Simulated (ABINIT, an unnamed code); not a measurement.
# Ho (P6_3/mmc): electron-phonon coupling

How strong is the electron-phonon coupling in Ho (P6_3/mmc)?

Method: DFT PBE, scalar-relativistic, plane waves, PseudoDojo norm-conserving, 4f in core pseudopotentials, in ABINIT 10.8.3.

Most raw output is cut from this account.

**1. Set-up**

Symmetry: P6_3/mmc, No. 194, hexagonal system. Conventional cell: a = 3.577 Å, b = 3.577 Å, c = 5.616 Å, α = 90.00°, β = 90.00°, γ = 120.00°. Nearest to Ho lie 12 Ho at 3.49 to 3.58 Å.

**2. A probe with smearing**

A first run with smearing and empty bands tells whether the crystal has a gap, which decides between fixed occupations and smearing later on.

Contents of probe.abi:

```
# ground state
tolvrs 1.0d-08
prtden 1
prtwf 1

# basis, mesh and filling
ecut 21.0
ngkpt 6 6 4
nshiftk 1
shiftk 0.0 0.0 0.0
istwfk *1
occopt 7
tsmear 0.005
nband 18
nstep 100
diemac 9.0
prtebands 0
prtgsr 0

# cell and atoms
acell 3*1.0 Angstrom
rprim 
    3.5773 0.0 0.0
    -1.78865 3.098032677 0.0
    0.0 0.0 5.6158
ntypat 1
znucl 67
natom 2
typat 1 1
xred 
    1/3 2/3 0.25
    2/3 1/3 0.75
pp_dirpath "./pseudo"
pseudos "Ho.upf"
```

Launch:

```bash
$ OMP_NUM_THREADS=1 mpirun -n 16 abinit probe.abi > probe.log
```

Run time: 5.6 s. Hardware: 16 MPI ranks of Arm Neoverse N1, shared host; 87 s of CPU time.

This step gave:

```yaml
volume_per_atom: 31.12 Å³
pressure: -0.4713 GPa
gap_on_the_k_mesh: 0 eV
```

No gap opens on this mesh, so smearing is kept; the printed pressure holds the stress of the finite basis too.

**3. Relaxing the cell and atoms**

The harmonic expansion needs vanishing forces, and a free crystal bears no stress, so cell and atoms are brought to rest. Stress is more sensitive to the basis than forces are: the last 3 Ha under the cutoff are smoothed with ecutsm, and the cutoff is raised above that of the later runs.

Contents of relax.abi:

```
# relaxation
ionmov 2
optcell 2
dilatmx 1.08
ntime 40
tolmxf 1.0d-05
tolvrs 1.0d-14
prtwf 0
prtden 0
chksymtnons 0

# basis, mesh and filling
ecut 27.0
ecutsm 3.0
ngkpt 9 9 6
nshiftk 1
shiftk 0.0 0.0 0.0
istwfk *1
occopt 7
tsmear 0.01
nband 18
nstep 100
diemac 1000000.0
prtebands 0
prtgsr 0

# cell and atoms
acell 3*1.0 Angstrom
rprim 
    3.5773 0.0 0.0
    -1.78865 3.098032677 0.0
    0.0 0.0 5.6158
ntypat 1
znucl 67
natom 2
typat 1 1
xred 
    1/3 2/3 0.25
    2/3 1/3 0.75
pp_dirpath "./pseudo"
pseudos "Ho.upf"
```

Launch:

```bash
$ OMP_NUM_THREADS=1 mpirun -n 16 abinit relax.abi > relax.log
```

Run time: 47 s. Hardware: 16 MPI ranks.

Step by step:

```csv
step,energy less that of the first step (eV),largest force (eV/Å),volume (Å³)
1,0.0000,0.0000,62.24
2,0.0000,0.0000,62.24
3,-0.0002,0.0000,62.29
4,-0.0002,0.0000,62.28
5,-0.0002,0.0000,62.27
```

```csv
"conventional cell, symmetrised",before,after,change
a (Å),3.577,3.584,+0.2 %
b (Å),3.577,3.584,+0.2 %
c (Å),5.616,5.599,-0.3 %
volume (Å³/atom),31.12,31.13,+0.1 %
```

Final coordinates:

```cif
data_structure
_symmetry_space_group_name_H-M 'P 1'
_symmetry_Int_Tables_number 1
_cell_length_a 3.5836
_cell_length_b 3.5836
_cell_length_c 5.5989
_cell_angle_alpha 90.000
_cell_angle_beta 90.000
_cell_angle_gamma 120.000
_cell_volume 62.27
loop_
_atom_site_label
_atom_site_type_symbol
_atom_site_fract_x
_atom_site_fract_y
_atom_site_fract_z
_atom_site_occupancy
Ho1 Ho 0.33333 0.66667 0.25000 1
Ho2 Ho 0.66667 0.33333 0.75000 1
```

Read from the output:

```yaml
volume_per_atom: 31.13 Å³
pressure: -1.58e-4 GPa
```

The volume changes by +0.1 % in this run and stands +0.1 % from the first cell.

**4. Self-consistent run for the response**

First-order wavefunctions inherit every error of the ground state, hence the very tight tolvrs. Smearing stays on, as the first look found no gap above 0.3 eV.

Contents of gs.abi:

```
# ground state
tolvrs 1.0d-16
prtden 1
prtwf 1

# basis, mesh and filling
ecut 21.0
ngkpt 12 12 6
nshiftk 1
shiftk 0.0 0.0 0.0
istwfk *1
occopt 7
tsmear 0.01
nband 18
nstep 100
diemac 1000000.0
prtebands 0
prtgsr 0

# cell and atoms
acell 3*1.0 Angstrom
rprim 
    3.583621872 0.0 0.0
    -1.791810936 3.103507578 0.0
    0.0 0.0 5.598868385
ntypat 1
znucl 67
natom 2
typat 1 1
xred 
    1/3 2/3 0.25
    2/3 1/3 0.75
pp_dirpath "./pseudo"
pseudos "Ho.upf"
```

Launch:

```bash
$ OMP_NUM_THREADS=1 mpirun -n 16 abinit gs.abi > gs.log
```

Wall time 15 s (16 MPI ranks); 3.9 min of CPU time.

Numbers from this step:

* pressure: -0.5293 GPa

The cell stands at -0.53 GPa: the relaxation ran with a smoothed and higher cutoff and on another k mesh.

**5. Zone-centre response**

At q = 0 one unit cell holds all displacements. The response is solved for single atoms along the cell's directions, and symmetry skips those that follow from others. The crystal is treated as a metal, which screens a static field, so no field response is asked.

Contents of dfpt_gamma.abi:

```

# common to the responses
getwfk_filepath "gso_WFK"
kptopt 2
nqpt 1
qpt 0.0 0.0 0.0
asr 0
chneut 0

# displacements
rfphon 1
rfatpol 1 2
rfdir 1 1 1
tolvrs 1.0d-10
prtwf 0
prtpot 1

# basis, mesh and filling
ecut 21.0
ngkpt 12 12 6
nshiftk 1
shiftk 0.0 0.0 0.0
istwfk *1
occopt 7
tsmear 0.01
nband 18
nstep 100
diemac 1000000.0
prtebands 0
prtgsr 0

# cell and atoms
acell 3*1.0 Angstrom
rprim 
    3.583621872 0.0 0.0
    -1.791810936 3.103507578 0.0
    0.0 0.0 5.598868385
ntypat 1
znucl 67
natom 2
typat 1 1
xred 
    1/3 2/3 0.25
    2/3 1/3 0.75
pp_dirpath "./pseudo"
pseudos "Ho.upf"
```

Launch:

```bash
$ OMP_NUM_THREADS=1 mpirun -n 16 abinit dfpt_gamma.abi > dfpt_gamma.log
```

The job ended after 57 s (16 MPI ranks; 15 min of CPU time).

Read from the output:

| Item | Value |
| --- | --- |
| largest acoustic frequency at the zone centre before the sum rule | -0.89 cm⁻¹ |
| highest optical zone-centre mode (no LO-TO term) | 110.9 cm⁻¹ |
| lowest optical zone-centre mode | 65.34 cm⁻¹ |

The acoustic modes at Γ come out as far as 0.9 cm⁻¹ from zero, where they should vanish, a small numerical error.

**6. Phonons on a q mesh**

Linear response treats each wavevector of the 4×4×2 mesh in the unit cell; the first-order potentials are kept for the electron-phonon matrix elements.

Contents of dfpt_q.abi:

```
ndtset 7

# wavevectors
qpt1 0.25 0.0 0.0
qpt2 0.5 0.0 0.0
qpt3 0.25 0.25 0.0
qpt4 0.0 0.0 0.5
qpt5 0.25 0.0 0.5
qpt6 0.5 0.0 0.5
qpt7 0.25 0.25 0.5

# displacements
getwfk_filepath "gso_WFK"
getwfq_filepath "gso_WFK"
kptopt 3
nqpt 1
rfphon 1
rfatpol 1 2
rfdir 1 1 1
tolvrs 1.0d-10
prtwf 0
prtpot 1

# basis, mesh and filling
ecut 21.0
ngkpt 12 12 6
nshiftk 1
shiftk 0.0 0.0 0.0
istwfk *1
occopt 7
tsmear 0.01
nband 18
nstep 100
diemac 1000000.0
prtebands 0
prtgsr 0

# cell and atoms
acell 3*1.0 Angstrom
rprim 
    3.583621872 0.0 0.0
    -1.791810936 3.103507578 0.0
    0.0 0.0 5.598868385
ntypat 1
znucl 67
natom 2
typat 1 1
xred 
    1/3 2/3 0.25
    2/3 1/3 0.75
pp_dirpath "./pseudo"
pseudos "Ho.upf"
```

Launch:

```bash
$ OMP_NUM_THREADS=1 mpirun -n 16 abinit dfpt_q.abi > dfpt_q.log
```

The job ended after 30 min (16 MPI ranks; 7.9 h of CPU time).

This step gave:

| Property | Result |
| --- | --- |
| lowest mode on the q mesh (acoustic ones at the zone centre apart) | 42.25 cm⁻¹ |

Frequencies (cm⁻¹) before the sum rule at the irreducible wavevectors but Γ, which is solved apart; negative means imaginary. Frequencies by wavevector:

```csv
q (fractions),star,mode 1,mode 2,mode 3,mode 4,mode 5,mode 6
0.25 0 0,6,42.25,43.42,69.6,79.78,88.02,110.4
0.5 0 0,3,56.08,65.55,89.85,99.85,101.9,102.2
0.25 0.25 0,6,67.28,70.97,77.57,96.3,97.79,99.38
0 0 0.5,1,47.62,47.62,47.62,47.62,82,82
0.25 0 0.5,6,63.5,63.5,63.67,63.67,94.37,94.37
0.5 0 0.5,3,67.18,67.18,76.41,76.41,100.9,100.9
0.25 0.25 0.5,6,53.59,53.59,89.21,89.21,102.4,102.4
```

**7. Dispersion**

anaddb transforms the dynamical matrices to force constants and back along the path; points of the mesh come back as solved, but for the sum rule and, in polar crystals, the LO-TO term at Γ; the rest is interpolation.

Contents of anaddb.abi:

```
ddb_filepath "all_DDB"
output_file "anaddb.abo"
outdata_prefix "anaddb"
ifcflag 1
ngqpt 4 4 2
nqshft 1
q1shft 0.0 0.0 0.0
asr 1
chneut 0
dipdip 0
dipquad 0
quadquad 0
enunit 0
eivec 0
nph1l 93
qph1l 
    0.0 0.0 0.0 1.0
    0.05 0.0 0.0 1.0
    0.1 0.0 0.0 1.0
    0.15 0.0 0.0 1.0
    0.2 0.0 0.0 1.0
    0.25 0.0 0.0 1.0
    0.3 0.0 0.0 1.0
    0.35 0.0 0.0 1.0
    0.4 0.0 0.0 1.0
    0.45 0.0 0.0 1.0
    0.5 0.0 0.0 1.0
    0.48333333 0.03333333 0.0 1.0
    0.46666667 0.06666667 0.0 1.0
    0.45 0.1 0.0 1.0
    0.43333333 0.13333333 0.0 1.0
    0.41666667 0.16666667 0.0 1.0
    0.4 0.2 0.0 1.0
    0.38333333 0.23333333 0.0 1.0
    0.36666667 0.26666667 0.0 1.0
    0.35 0.3 0.0 1.0
    0.33333333 0.33333333 0.0 1.0
    0.3 0.3 0.0 1.0
    0.26666667 0.26666667 0.0 1.0
    0.23333333 0.23333333 0.0 1.0
    0.2 0.2 0.0 1.0
    0.16666667 0.16666667 0.0 1.0
    0.13333333 0.13333333 0.0 1.0
    0.1 0.1 0.0 1.0
    0.06666667 0.06666667 0.0 1.0
    0.03333333 0.03333333 0.0 1.0
    0.0 0.0 0.0 1.0
    0.0 0.0 0.05 1.0
    0.0 0.0 0.1 1.0
    0.0 0.0 0.15 1.0
    0.0 0.0 0.2 1.0
    0.0 0.0 0.25 1.0
    0.0 0.0 0.3 1.0
    0.0 0.0 0.35 1.0
    0.0 0.0 0.4 1.0
    0.0 0.0 0.45 1.0
    0.0 0.0 0.5 1.0
    0.05 0.0 0.5 1.0
    0.1 0.0 0.5 1.0
    0.15 0.0 0.5 1.0
    0.2 0.0 0.5 1.0
    0.25 0.0 0.5 1.0
    0.3 0.0 0.5 1.0
    0.35 0.0 0.5 1.0
    0.4 0.0 0.5 1.0
    0.45 0.0 0.5 1.0
    0.5 0.0 0.5 1.0
    0.48333333 0.03333333 0.5 1.0
    0.46666667 0.06666667 0.5 1.0
    0.45 0.1 0.5 1.0
    0.43333333 0.13333333 0.5 1.0
    0.41666667 0.16666667 0.5 1.0
    0.4 0.2 0.5 1.0
    0.38333333 0.23333333 0.5 1.0
    0.36666667 0.26666667 0.5 1.0
    0.35 0.3 0.5 1.0
    0.33333333 0.33333333 0.5 1.0
    0.3 0.3 0.5 1.0
    0.26666667 0.26666667 0.5 1.0
    0.23333333 0.23333333 0.5 1.0
    0.2 0.2 0.5 1.0
    0.16666667 0.16666667 0.5 1.0
    0.13333333 0.13333333 0.5 1.0
    0.1 0.1 0.5 1.0
    0.06666667 0.06666667 0.5 1.0
    0.03333333 0.03333333 0.5 1.0
    0.0 0.0 0.5 1.0
    0.5 0.0 0.5 1.0
    0.5 0.0 0.45 1.0
    0.5 0.0 0.4 1.0
    0.5 0.0 0.35 1.0
    0.5 0.0 0.3 1.0
    0.5 0.0 0.25 1.0
    0.5 0.0 0.2 1.0
    0.5 0.0 0.15 1.0
    0.5 0.0 0.1 1.0
    0.5 0.0 0.05 1.0
    0.5 0.0 0.0 1.0
    0.33333333 0.33333333 0.5 1.0
    0.33333333 0.33333333 0.45 1.0
    0.33333333 0.33333333 0.4 1.0
    0.33333333 0.33333333 0.35 1.0
    0.33333333 0.33333333 0.3 1.0
    0.33333333 0.33333333 0.25 1.0
    0.33333333 0.33333333 0.2 1.0
    0.33333333 0.33333333 0.15 1.0
    0.33333333 0.33333333 0.1 1.0
    0.33333333 0.33333333 0.05 1.0
    0.33333333 0.33333333 0.0 1.0
```

Contents of mrgddb.in:

```
all_DDB
merged
8
dfpt_gammao_DDB
dfpt_qo_DS1_DDB
dfpt_qo_DS2_DDB
dfpt_qo_DS3_DDB
dfpt_qo_DS4_DDB
dfpt_qo_DS5_DDB
dfpt_qo_DS6_DDB
dfpt_qo_DS7_DDB
```

Launch:

```bash
$ mrgddb < mrgddb.in > mrgddb.log
$ OMP_NUM_THREADS=1 anaddb anaddb.abi > anaddb.log
```

Wall time 0.57 s (1 thread).

This step gave:

```
lowest frequency on the path : 0 cm⁻¹
```

Anaddb. The phonon branches at the labelled points (cm⁻¹):

```csv
point,branch 1,branch 2,branch 3,branch 4,branch 5,branch 6
Γ,0,0,0,65,65,111
halfway,42,43,70,80,88,110
M,56,66,90,100,102,102
halfway,68,70,86,96,97,100
K,81,81,83,83,92,101
halfway,49,50,68,88,92,109
Γ,0,0,0,65,65,111
halfway,26,26,46,61,61,104
A,48,48,48,48,82,82
halfway,64,64,64,64,94,94
L,67,67,76,76,101,101
halfway,56,56,89,89,102,102
H,51,51,97,97,102,102
halfway,57,57,75,75,97,97
A,48,48,48,48,82,82
jump to L,67,67,76,76,101,101
halfway,62,63,82,93,101,102
M,56,66,90,100,102,102
jump to H,51,51,97,97,102,102
halfway,62,62,93,97,97,100
K,81,81,83,83,92,101
```

All branches are real along the path.

**8. Sums over the zone**

Sums over the zone need many more wavevectors than were solved, so the interpolation is sampled on a dense mesh.

Contents of anaddb.abi:

```
ddb_filepath "all_DDB"
output_file "anaddb.abo"
outdata_prefix "anaddb"
ifcflag 1
ngqpt 4 4 2
nqshft 1
q1shft 0.0 0.0 0.0
asr 1
chneut 0
dipdip 0
dipquad 0
quadquad 0
prtdos 2
ng2qpt 14 14 8
dosdeltae 4.5563e-06
ntemper 11
temperinc 100.0
tempermin 0.0
```

Launch:

```bash
$ OMP_NUM_THREADS=1 anaddb anaddb.abi > anaddb.log
```

The job ended after 0.63 s (1 thread).

This step gave:

| Item | Value |
| --- | --- |
| share of modes beyond 3i cm⁻¹ on the dense interpolated mesh | 0 |
| zero-point energy per atom | 14.44 meV |
| heat capacity at 300 K | 24.64 J/(mol atoms K) |
| vibrational entropy at 300 K | 50.79 J/(mol atoms K) |

The phonon density of states has structure finer than the step of the table below, so its rows give means over 5 cm⁻¹, whole bins alone (the curve runs from -30 to 141 cm⁻¹). Peaks (cm⁻¹: height): 57.0: 0.112, 101.0: 0.234.

Tetrahedra. Phonon density of states against wavenumber; means over each step:

```csv
wavenumber (cm⁻¹),phonon density of states (1/cm⁻¹/cell)
0,5.0e-6
5,1.3e-4
10,4.8e-4
15,0.00179
20,0.00365
25,0.00586
30,0.00897
35,0.0133
40,0.0194
45,0.0298
50,0.0562
55,0.104
60,0.0894
65,0.0838
70,0.0665
75,0.0697
80,0.0898
85,0.0924
90,0.0851
95,0.100
100,0.168
105,0.0827
110,0.0274
115,0
```

Harmonic thermodynamic functions per atom, summed over the density of states scaled to three modes an atom; melting is ignored. Thermodynamic functions:

```csv
T (K),F_vib (meV/atom),S (J/mol-atom/K),C_V (J/mol-atom/K)
0,14.44,0,0
50,12.58,10.73,16.65
100,3.19,24.57,22.38
200,-31.58,40.87,24.26
300,-79.41,50.79,24.64
400,-135.9,57.9,24.77
500,-198.9,63.43,24.83
600,-267,67.96,24.87
700,-339.5,71.8,24.89
800,-415.7,75.12,24.9
900,-495.1,78.06,24.91
1000,-577.4,80.68,24.92
```

At 300 K the heat capacity has reached 99 % of the Dulong-Petit value.

**9. Levels on a dense mesh**

The coupling is a sum over pairs of states at the Fermi level and needs a much denser mesh than the density does.

Contents of nscf.abi:

```
# bands on a dense mesh
iscf -2
getden_filepath "gso_DEN"
tolwfr 1.0d-16
nbdbuf 2
prtwf 1

# basis, mesh and filling
ecut 21.0
ngkpt 24 24 12
nshiftk 1
shiftk 0.0 0.0 0.0
istwfk *1
occopt 7
tsmear 0.01
nband 18
nstep 100
diemac 1000000.0
prtebands 0
prtgsr 0

# cell and atoms
acell 3*1.0 Angstrom
rprim 
    3.583621872 0.0 0.0
    -1.791810936 3.103507578 0.0
    0.0 0.0 5.598868385
ntypat 1
znucl 67
natom 2
typat 1 1
xred 
    1/3 2/3 0.25
    2/3 1/3 0.75
pp_dirpath "./pseudo"
pseudos "Ho.upf"
```

Launch:

```bash
$ OMP_NUM_THREADS=1 mpirun -n 16 abinit nscf.abi > nscf.log
```

Run time: 51 s. Hardware: 16 MPI ranks.

**10. Electron-phonon sums**

The double-delta sum over the Fermi surface is done by tetrahedra, which need no width.

Contents of eph.abi:

```
# electron-phonon driver
optdriver 7
eph_task 1
getwfk_filepath "nscfo_WFK"
getddb_filepath "all_DDB"
getdvdb_filepath "all_DVDB"
ddb_ngqpt 4 4 2
eph_intmeth 2
eph_fsewin 0.15
symdynmat 0
dipdip 0
dipquad 0
quadquad 0
ph_ngqpt 12 12 12
ph_nqshift 1
ph_qshift 0.0 0.0 0.0
ph_intmeth 1
ph_smear 3.0 meV
ph_ndivsm 8
ph_nqpath 8
ph_qpath 
    0.0 0.0 0.0
    0.5 0.0 0.0
    0.33333333 0.33333333 0.0
    0.0 0.0 0.0
    0.0 0.0 0.5
    0.5 0.0 0.5
    0.33333333 0.33333333 0.5
    0.0 0.0 0.5
prtphdos 0

# basis, mesh and filling
ecut 21.0
ngkpt 24 24 12
nshiftk 1
shiftk 0.0 0.0 0.0
istwfk *1
occopt 7
tsmear 0.01
nband 18
nstep 100
diemac 1000000.0
prtebands 0
prtgsr 0

# cell and atoms
acell 3*1.0 Angstrom
rprim 
    3.583621872 0.0 0.0
    -1.791810936 3.103507578 0.0
    0.0 0.0 5.598868385
ntypat 1
znucl 67
natom 2
typat 1 1
xred 
    1/3 2/3 0.25
    2/3 1/3 0.75
pp_dirpath "./pseudo"
pseudos "Ho.upf"
```

Launch:

```bash
$ mrgdv merge all_DVDB dfpt_gammao_POT1 dfpt_gammao_POT3 dfpt_qo_DS1_POT1 dfpt_qo_DS1_POT2 dfpt_qo_DS1_POT3 dfpt_qo_DS2_POT1 dfpt_qo_DS2_POT2 dfpt_qo_DS2_POT3 dfpt_qo_DS3_POT1 dfpt_qo_DS3_POT3 dfpt_qo_DS4_POT1 dfpt_qo_DS4_POT3 dfpt_qo_DS5_POT1 dfpt_qo_DS5_POT2 dfpt_qo_DS5_POT3 dfpt_qo_DS6_POT1 dfpt_qo_DS6_POT2 dfpt_qo_DS6_POT3 dfpt_qo_DS7_POT1 dfpt_qo_DS7_POT3
$ OMP_NUM_THREADS=1 mpirun -n 16 abinit eph.abi > eph.log
```

Wall time 3.2 min (16 MPI ranks).

Numbers from this step:

```yaml
electron_phonon_coupling_constant: 0.827
density_of_states_at_the_fermi_level: 3.578 states/eV/cell
logarithmic_mean_frequency_weighted_by_the_coupling: 106.2 K
```

Couplings of single modes at the solved wavevectors; frequencies and widths converted from Hartree. Mode couplings, the first 40 of 45 rows:

```csv
q (fractions),mode,frequency (cm⁻¹),lambda,linewidth (GHz)
0 0 0,4,65.3,1.208,215.4
0 0 0,5,65.3,1.213,216.3
0 0 0,6,110.9,0.1276,65.53
0.25 0 0,1,42.2,0.1149,8.57
0.25 0 0,2,43.4,0.0505,3.98
0.25 0 0,3,69.6,0.1873,37.9
0.25 0 0,4,79.8,0.0946,25.16
0.25 0 0,5,88,0.1776,57.49
0.25 0 0,6,110.4,0.0264,13.43
0.5 0 0,1,56.1,0.0188,2.47
0.5 0 0,2,65.6,0.1632,29.32
0.5 0 0,3,89.9,0.8112,273.6
0.5 0 0,4,99.8,0.1279,53.29
0.5 0 0,5,101.9,0.0837,36.33
0.5 0 0,6,102.2,0.0436,19.02
0.25 0.25 0,1,67.3,0.0754,14.26
0.25 0.25 0,2,71,0.1079,22.71
0.25 0.25 0,3,77.6,0.1855,46.63
0.25 0.25 0,4,96.3,0.1181,45.77
0.25 0.25 0,5,97.8,0.0358,14.29
0.25 0.25 0,6,99.4,0.0991,40.88
0 0 0.5,1,47.6,0.076,7.2
0 0 0.5,2,47.6,0.0831,7.87
0 0 0.5,3,47.6,0.1068,10.12
0 0 0.5,4,47.6,0.0702,6.65
0 0 0.5,5,82,1.412,396.6
0 0 0.5,6,82,1.412,396.6
0.25 0 0.5,1,63.5,0.089,15
0.25 0 0.5,2,63.5,0.089,15
0.25 0 0.5,3,63.7,0.1117,18.93
0.25 0 0.5,4,63.7,0.1117,18.93
0.25 0 0.5,5,94.4,0.0573,21.32
0.25 0 0.5,6,94.4,0.0573,21.32
0.5 0 0.5,1,67.2,0.1536,28.97
0.5 0 0.5,2,67.2,0.1536,28.96
0.5 0 0.5,3,76.4,0.0918,22.38
0.5 0 0.5,4,76.4,0.0936,22.84
0.5 0 0.5,5,100.9,0.0766,32.57
0.5 0 0.5,6,100.9,0.0765,32.53
0.25 0.25 0.5,1,53.6,0.2376,28.51
```

The run also writes an interpolated α²F; it is smeared by 3 meV, which distorts soft spectra, and is not used here.

λ sums to 0.83 on the q mesh, where the acoustic modes at Γ count as zero; the strongest single coupling, 1.4, is that of mode 5 at q = (0 0 0.5) (the Gaussian sums give totals of 0.65 and 0.52), a spike that the Gaussian sums don't show.

**11. Electron-phonon sums**

The same sum with Gaussians of 0.14 eV shows how far λ hangs on the way of summing.

eph.abi: that of step 10 with these lines changed.

```diff
@@ -7,3 +7,4 @@
 ddb_ngqpt 4 4 2
-eph_intmeth 2
+eph_intmeth 1
+eph_fsmear 0.005
 eph_fsewin 0.15
```

Launch:

```bash
$ OMP_NUM_THREADS=1 mpirun -n 16 abinit eph.abi > eph.log
```

Elapsed: 4.3 min, on 16 MPI ranks; 69 min of CPU time.

Read from the output:

```
electron-phonon coupling constant                   : 0.6468
logarithmic mean frequency weighted by the coupling : 102.1 K
```

Couplings of single modes at the solved wavevectors; frequencies and widths converted from Hartree. Mode couplings, the first 40 of 45 rows:

```csv
q (fractions),mode,frequency (cm⁻¹),lambda,linewidth (GHz)
0 0 0,4,65.3,0.2725,48.61
0 0 0,5,65.3,0.2725,48.61
0 0 0,6,110.9,0.0689,35.4
0.25 0 0,1,42.2,0.1044,7.79
0.25 0 0,2,43.4,0.0913,7.19
0.25 0 0,3,69.6,0.1223,24.75
0.25 0 0,4,79.8,0.1134,30.17
0.25 0 0,5,88,0.1276,41.32
0.25 0 0,6,110.4,0.0371,18.9
0.5 0 0,1,56.1,0.0831,10.92
0.5 0 0,2,65.6,0.0908,16.31
0.5 0 0,3,89.9,0.1336,45.07
0.5 0 0,4,99.8,0.0469,19.54
0.5 0 0,5,101.9,0.072,31.27
0.5 0 0,6,102.2,0.036,15.71
0.25 0.25 0,1,67.3,0.1229,23.25
0.25 0.25 0,2,71,0.1217,25.6
0.25 0.25 0,3,77.6,0.1467,36.88
0.25 0.25 0,4,96.3,0.1099,42.6
0.25 0.25 0,5,97.8,0.0562,22.45
0.25 0.25 0,6,99.4,0.0884,36.49
0 0 0.5,1,47.6,0.0644,6.1
0 0 0.5,2,47.6,0.0644,6.1
0 0 0.5,3,47.6,0.0644,6.1
0 0 0.5,4,47.6,0.0644,6.1
0 0 0.5,5,82,0.1025,28.8
0 0 0.5,6,82,0.1025,28.8
0.25 0 0.5,1,63.5,0.1038,17.49
0.25 0 0.5,2,63.5,0.1038,17.49
0.25 0 0.5,3,63.7,0.1308,22.16
0.25 0 0.5,4,63.7,0.1308,22.16
0.25 0 0.5,5,94.4,0.0626,23.3
0.25 0 0.5,6,94.4,0.0626,23.3
0.5 0 0.5,1,67.2,0.172,32.44
0.5 0 0.5,2,67.2,0.172,32.44
0.5 0 0.5,3,76.4,0.0959,23.4
0.5 0 0.5,4,76.4,0.0959,23.4
0.5 0 0.5,5,100.9,0.0876,37.27
0.5 0 0.5,6,100.9,0.0876,37.27
0.25 0.25 0.5,1,53.6,0.276,33.13
```

The run also writes an interpolated α²F; it is smeared by 3 meV, which distorts soft spectra, and is not used here.

λ sums to 0.65 on the q mesh, where the acoustic modes at Γ count as zero, against 0.83 by tetrahedra; the strongest single coupling, 0.28, is that of mode 1 at q = (0.25 0.25 0.5).

(Part 1 of 2 ends here.)

[Host names and launcher messages were left out of these logs when they were recorded.]

[Logs are printed without paths, hosts, clocks, repeated set-up lines and the standing remarks that a program may print on its own settings, such as how far it seeks lower states.]

[Hosts, paths, dates, database ids (printed as entryN), source tags and the programs' standing remarks are cut or masked in the printed files.]
